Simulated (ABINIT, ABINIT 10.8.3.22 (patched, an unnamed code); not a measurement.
# A GW chain in ABINIT: Ba2H3I (P-3m1)

Wanted: ground state, empty states, screening and self-energy for Ba2H3I (P-3m1).

Calculated with ABINIT 10.8.3.22 (patched build); LDA and many-body steps on it, plane waves.

### 1. Starting point

Symmetry: P-3m1, No. 164, trigonal system. Conventional cell: a = 4.536 Å, b = 4.536 Å, c = 8.120 Å, α = 90.00°, β = 90.00°, γ = 120.00°. Nearest to Ba lie 7 H at 2.64 to 3.02 Å and 3 I at 3.66 Å. Nearest to H lie 4 Ba at 2.64 to 2.67 Å. Nearest to H lie 6 H at 2.87 Å and 6 Ba at 3.02 Å. I has 6 Ba at 3.66 Å nearest. Farther neighbours and most contacts between anions are not listed.

As a file:

```cif
data_structure
_symmetry_space_group_name_H-M 'P-3m1'
_symmetry_Int_Tables_number 164
_cell_length_a 4.5364
_cell_length_b 4.5364
_cell_length_c 8.1196
_cell_angle_alpha 90.000
_cell_angle_beta 90.000
_cell_angle_gamma 120.000
_cell_volume 144.71
loop_
_atom_site_label
_atom_site_type_symbol
_atom_site_symmetry_multiplicity
_atom_site_Wyckoff_symbol
_atom_site_fract_x
_atom_site_fract_y
_atom_site_fract_z
_atom_site_occupancy
Ba1 Ba 2 d 0.66667 0.33333 0.68472 1
H1 H 2 d 0.66667 0.33333 0.35610 1
H2 H 1 b 0.00000 0.00000 0.50000 1
I1 I 1 a 0.00000 0.00000 0.00000 1
```

The cell and positions are those that the Materials Project relaxed with its own functionals (PBE, PBE+U or r2SCAN), kept fixed. Spin-orbit coupling is left out unless a step names it.

### 2. Ground state

This step: ABINIT 10.8.3.22 (patched build); DFT, LDA, plane waves, norm-conserving pseudopotentials.

The ground-state density comes first.

File run.abi:

```
acell 3*1.0 Angstrom
rprim 
  4.536403231722 0.000000000020 0.000000000000
  -2.268201615878 3.928640440471 0.000000000000
  0.000000000000 0.000000000000 8.119554120000
ntypat 3
znucl 56 1 53
natom 6
typat 1 1 2 2 2 3
xred 
  0.666666666667 0.333333333333 0.684719380000
  0.333333333333 0.666666666667 0.315280620000
  0.666666666667 0.333333333333 0.356100520000
  0.333333333333 0.666666666667 0.643899480000
  0.000000000000 0.000000000000 0.500000000000
  0.000000000000 0.000000000000 0.000000000000
pp_dirpath "pseudos"
pseudos "Ba.upf, H.upf, I.upf"
ecut 31
ngkpt 6 6 4
nshiftk 1
shiftk 0 0 0
kptopt 1
chksymbreak 0
nband 22
occopt 1
tolvrs 1e-10
nstep 60
prtwf 0
optforces 0
optstress 0
indata_prefix "in"
outdata_prefix "out"
tmpdata_prefix "tmp"
```

On the command line:

```bash
> abinit run.abi > log
```

Numbers of over 12 decimals in the logs are rounded to 6 here.

What it wrote:

```text
.Version 10.8.3.22 of ABINIT. v10.8.2 released Aug 2026.

 Symmetries : space group P-3 m 1 (#164); Bravais hP (primitive hexag.)
================================================================================
 Values of the parameters that define the memory need of the present run
     intxc =       0    ionmov =       0      iscf =       7    lmnmax =       6
     lnmax =       6     mgfft =      80  mpssoang =       3    mqgrid =    3846
     natom =       6  nloc_mem =       1    nspden =       1   nspinor =       1
    nsppol =       1      nsym =      12    n1xccc =    2501    ntypat =       3
    occopt =       1   xclevel =       1
-    mband =          22        mffmem =           1         mkmem =          24
       mpw =        8069          nfft =      162000          nkpt =          24
================================================================================
  Rough estimation (10% accuracy) of disk space for files :
================================================================================

--------------------------------------------------------------------------------
------------- Echo of variables that govern the present computation ------------
--------------------------------------------------------------------------------
 -outvars: echo values of preprocessed input variables --------
            acell      1.8897261259E+00  1.8897261259E+00  1.8897261259E+00 Bohr

      chksymbreak           0
             ecut      3.10000000E+01 Hartree
-          fftalg         112

              ixc       -1012
              kpt      0.00000000E+00  0.00000000E+00  0.00000000E+00
                       1.66666667E-01  0.00000000E+00  0.00000000E+00
                       3.33333333E-01  0.00000000E+00  0.00000000E+00
                       5.00000000E-01  0.00000000E+00  0.00000000E+00
                       1.66666667E-01  1.66666667E-01  0.00000000E+00
                       3.33333333E-01  1.66666667E-01  0.00000000E+00
                       3.33333333E-01  3.33333333E-01  0.00000000E+00
                       0.00000000E+00  0.00000000E+00  2.50000000E-01
                       1.66666667E-01  0.00000000E+00  2.50000000E-01
   [... 13 further rows ...]
                       3.33333333E-01  1.66666667E-01  5.00000000E-01
                       3.33333333E-01  3.33333333E-01  5.00000000E-01
         kptrlatt        6    0    0      0    6    0      0    0    4
          kptrlen      5.14353582E+01
P           mkmem          24
            natom           6
            nband          22
            ngfft          45      45      80
             nkpt          24
            nstep          60
             nsym          12
           ntypat           3
              occ      2.000000  2.000000  2.000000  2.000000  2.000000  2.000000
                       2.000000  2.000000  2.000000  2.000000  2.000000  2.000000
                       2.000000  2.000000  2.000000  0.000000  0.000000  0.000000
                       0.000000  0.000000  0.000000  0.000000
        optforces           0
        optstress           0
            prtwf           0
            rprim      4.5364032317E+00  2.0000000000E-11  0.0000000000E+00
[...]
spgroup         164

           tolvrs      1.00000000E-10

             xred      6.6666666667E-01  3.3333333333E-01  6.8471938000E-01
[...]
znucl       56.00000    1.00000   53.00000

================================================================================

 chkinp: Checking input parameters for consistency.

================================================================================
== DATASET  1 ==================================================================
-   mpi_nproc: 1, omp_nthreads: -1 (-1 if OMP is not activated)

--- !DatasetInfo
iteration_state: {dtset: 1, }
dimensions: {natom: 6, nkpt: 24, mband: 22, nsppol: 1, nspinor: 1, nspden: 1, mpw: 8069, }
cutoff_energies: {ecut:  31.0, pawecutdg:  -1.0, }
electrons: {nelect:   3.00000000E+01, charge:   0.00000000E+00, occopt:   1.00000000E+00, tsmear:   1.00000000E-02, }

 Real(R)+Recip(G) space primitive vectors, cartesian coordinates (Bohr,Bohr^-1):
 R(1)=  8.5725597  0.0000000  0.0000000  G(1)=  0.1166513  0.0673486  0.0000000
 R(2)= -4.2862799  7.4240545  0.0000000  G(2)=  0.0000000  0.1346973  0.0000000
 R(3)=  0.0000000  0.0000000 15.3437336  G(3)=  0.0000000  0.0000000  0.0651732
 Unit cell volume ucvol=  9.7652354E+02 bohr^3
 Angles (23,13,12)=  9.00000000E+01  9.00000000E+01  1.20000000E+02 degrees

 getcut: wavevector=  0.0000  0.0000  0.0000  ngfft=  45  45  80
         ecut(hartree)=     31.000   => boxcut(ratio)=   2.04784

--- Pseudopotential description ------------------------------------------------
- Ba Generated using ONCVPSP code by D. R. Hamann
- 56.00000  10.00000  180309                  znucl, zion, pspdat
12 -1012 2 -1 1912                            pspcod,pspxc,lmax,lloc,mmax
     nproj     2     2     2
  pspatm : epsatm=   25.95172157
         --- l  ekb(1:nproj) -->
[...]
pspatm: atomic psp has been read  and splines computed

- H Generated using ONCVPSP code by D. R. Hamann
-  1.00000   1.00000  180309                  znucl, zion, pspdat
12 -1012 1 -1 1180                            pspcod,pspxc,lmax,lloc,mmax
     nproj     2     1     0
  pspatm : epsatm=    0.35439867
         --- l  ekb(1:nproj) -->
[...]
1   -0.275071
 pspatm: atomic psp has been read  and splines computed

- I Generated using ONCVPSP code by D. R. Hamann
- 53.00000   7.00000  180309                  znucl, zion, pspdat
12 -1012 2 -1 1182                            pspcod,pspxc,lmax,lloc,mmax
     nproj     2     2     2
  pspatm : epsatm=   17.18700033
         --- l  ekb(1:nproj) -->
[...]
pspatm: atomic psp has been read  and splines computed

   2.10460918E+03                                ecore*ucvol(ha*bohr**3)
--------------------------------------------------------------------------------

_setup2: Arith. and geom. avg. npw (full set) are    8051.604    8051.595

================================================================================

--- !BeginCycle
iteration_state: {dtset: 1, }
solver: {iscf: 7, nstep: 60, nline: 4, wfoptalg: 0, }
tolerances: {tolvrs: 1.00E-10, }

     iter   Etot(hartree)      deltaE(h)  residm     vres2
 ETOT  1  -71.185125700155    -7.119E+01 2.349E-02 1.624E+03
 ETOT  2  -71.265646927391    -8.052E-02 1.308E-02 3.795E+02
 ETOT  3  -71.271478083621    -5.831E-03 1.477E-03 1.424E+02
 ETOT  4  -71.274728727487    -3.251E-03 1.841E-03 2.761E+00
 ETOT  5  -71.274797993463    -6.927E-05 1.591E-03 2.810E-02
 ETOT  6  -71.274799331124    -1.338E-06 6.821E-04 8.524E-04
 ETOT  7  -71.274799379821    -4.870E-08 3.701E-04 3.371E-05
 ETOT  8  -71.274799381408    -1.587E-09 4.268E-04 2.995E-06
 ETOT  9  -71.274799381545    -1.367E-10 1.516E-04 3.414E-08
 ETOT 10  -71.274799381550    -4.889E-12 2.227E-04 1.448E-09
 ETOT 11  -71.274799381550    -9.948E-14 6.855E-05 3.007E-11

 At SCF step   11       vres2   =  3.01E-11 < tolvrs=  1.00E-10 =>converged.

--- !ResultsGS
iteration_state: {dtset: 1, }
comment   : Summary of ground state results
lattice_vectors:
- [  8.5725597,   0.0000000,   0.0000000, ]
- [ -4.2862799,   7.4240545,   0.0000000, ]
- [  0.0000000,   0.0000000,  15.3437336, ]
lattice_lengths: [   8.57256,    8.57256,   15.34373, ]
lattice_angles: [ 90.000,  90.000, 120.000, ] # degrees, (23, 13, 12)
lattice_volume:   9.7652354E+02
convergence: {deltae: -9.948E-14, res2:  3.007E-11, residm:  6.855E-05, diffor:  0.000E+00, }
etotal    :  -7.12747994E+01
entropy   :   0.00000000E+00
fermie    :   1.44718785E-01
cartesian_stress_tensor: null
pressure_GPa: null
xred      :
- [  6.6667E-01,   3.3333E-01,   6.8472E-01, Ba]
- [  3.3333E-01,   6.6667E-01,   3.1528E-01, Ba]
- [  6.6667E-01,   3.3333E-01,   3.5610E-01,  H]
- [  3.3333E-01,   6.6667E-01,   6.4390E-01,  H]
- [  0.0000E+00,   0.0000E+00,   5.0000E-01,  H]
- [  0.0000E+00,   0.0000E+00,   0.0000E+00,  I]
cartesian_forces: null
force_length_stats: {min: null, max: null, mean: null, }

 Integrated electronic density in atomic spheres:
 ------------------------------------------------
 Atom  Sphere_radius  Integrated_density
[...]
================================================================================

 ----iterations are completed or convergence reached----

 Mean square residual over all n,k,spin=   78.467E-08; max=  68.549E-06
 reduced coordinates (array xred) for    6 atoms
[...]
0.333333333333      0.666666666667      0.315280620000
       0.666666666667      0.333333333333      0.356100520000
       0.333333333333      0.666666666667      0.643899480000
       0.000000000000      0.000000000000      0.500000000000
       0.000000000000      0.000000000000      0.000000000000
 rms dE/dt=  0.0000E+00; max dE/dt=  0.0000E+00; dE/dt below (all hartree)
    1       0.000000000000      0.000000000000      0.000000000000
    2       0.000000000000      0.000000000000      0.000000000000
    3       0.000000000000      0.000000000000      0.000000000000
    4       0.000000000000      0.000000000000      0.000000000000
    5       0.000000000000      0.000000000000      0.000000000000
    6       0.000000000000      0.000000000000      0.000000000000

 cartesian coordinates (angstrom) at end:
    1      2.268202     1.309547     5.559616
    2     -1.133e-11     2.619094     2.559938
    3      2.268202     1.309547     2.891377
    4     -1.133e-11     2.619094     5.228177
    5      0.000000     0.000000     4.059777
    6      0.000000     0.000000     0.000000
 length scales=  1.889726125908  1.889726125908  1.889726125908 bohr
              =  1.000000000000  1.000000000000  1.000000000000 angstroms
 prteigrs : about to open file out_EIG
 Fermi (or HOMO) energy (hartree) =   0.14472   Average Vxc (hartree)=  -0.32537
 Eigenvalues (hartree) for nkpt=  24  k points:
 kpt#   1, nband= 22, wtk=  0.00694, kpt=  0.0000  0.0000  0.0000 (reduced coord)
  -0.86664   -0.86348   -0.35862   -0.31490   -0.31484   -0.31484   -0.31385   -0.31023
  -0.31023    0.00411    0.00928    0.05698    0.05698    0.06281    0.14282    0.23366
   0.23654    0.23654    0.24004    0.24004    0.28391    0.28391
 prteigrs : prtvol=0 or 1, do not print more k-points.

--- !EnergyTerms
iteration_state     : {dtset: 1, }
comment             : Components of total free energy in Hartree
kinetic             :  1.76743788258145E+01
hartree             :  8.61798403951088E+00
xc                  : -1.82982059753084E+01
Ewald energy        : -5.40618829621519E+01
psp_core            :  2.15520578579775E+00
local_psp           : -3.61239537874363E+01
non_local_psp       :  8.76167469222377E+00
total_energy        : -7.12747993815497E+01
total_energy_eV     : -1.93948609557616E+03
band_energy         : -7.40414733898749E+00

== END DATASET(S) ==============================================================
================================================================================

 -outvars: echo values of variables after computation  --------
           etotal     -7.1274799382E+01
            nband          22
             nkpt          24
          spgroup         164
 [... the other variables as echoed above ...]

 Calculation completed.
```

Wall time 2.2 min (1 MPI rank of Arm Neoverse V2, shared host); peak memory 0.15 GiB.

This step gave:

| Item | Value |
| --- | --- |
| total energy | -1939.4861 eV |
| gap | 1.962 eV |
| k of the valence top | 0, 0, 0.5 |
| k of the conduction bottom | 0.5, 0, 0.5 |
| least direct gap | 2.324 eV |

The gap is indirect, with the least direct gap 0.36 eV higher.

[end of part 1 of 3]

[Paths, hosts, dates, memory and timing lines, banners, echoed tables and standing remarks are left out of the program output.]

[Logs are printed without paths, hosts, clocks, repeated set-up lines and the standing remarks that a program may print on its own settings, such as how far it seeks lower states.]

[Runs of the session that timed out or met a known fault of the program may be left out.]

[Hosts, paths, dates, database ids (printed as entryN), source tags and the programs' standing remarks are cut or masked in the printed files.]

[G0W0 gaps are taken among the corrected bands and points alone; a level outside them can change the order at an edge.]

[Where the unnamed code stands beside ABINIT at settings called matched, ABINIT's density can come from a denser mesh and the files from another edition; pairs whose starting gaps differed by over 0.03 eV were left out, so agreement reads better than it is.]
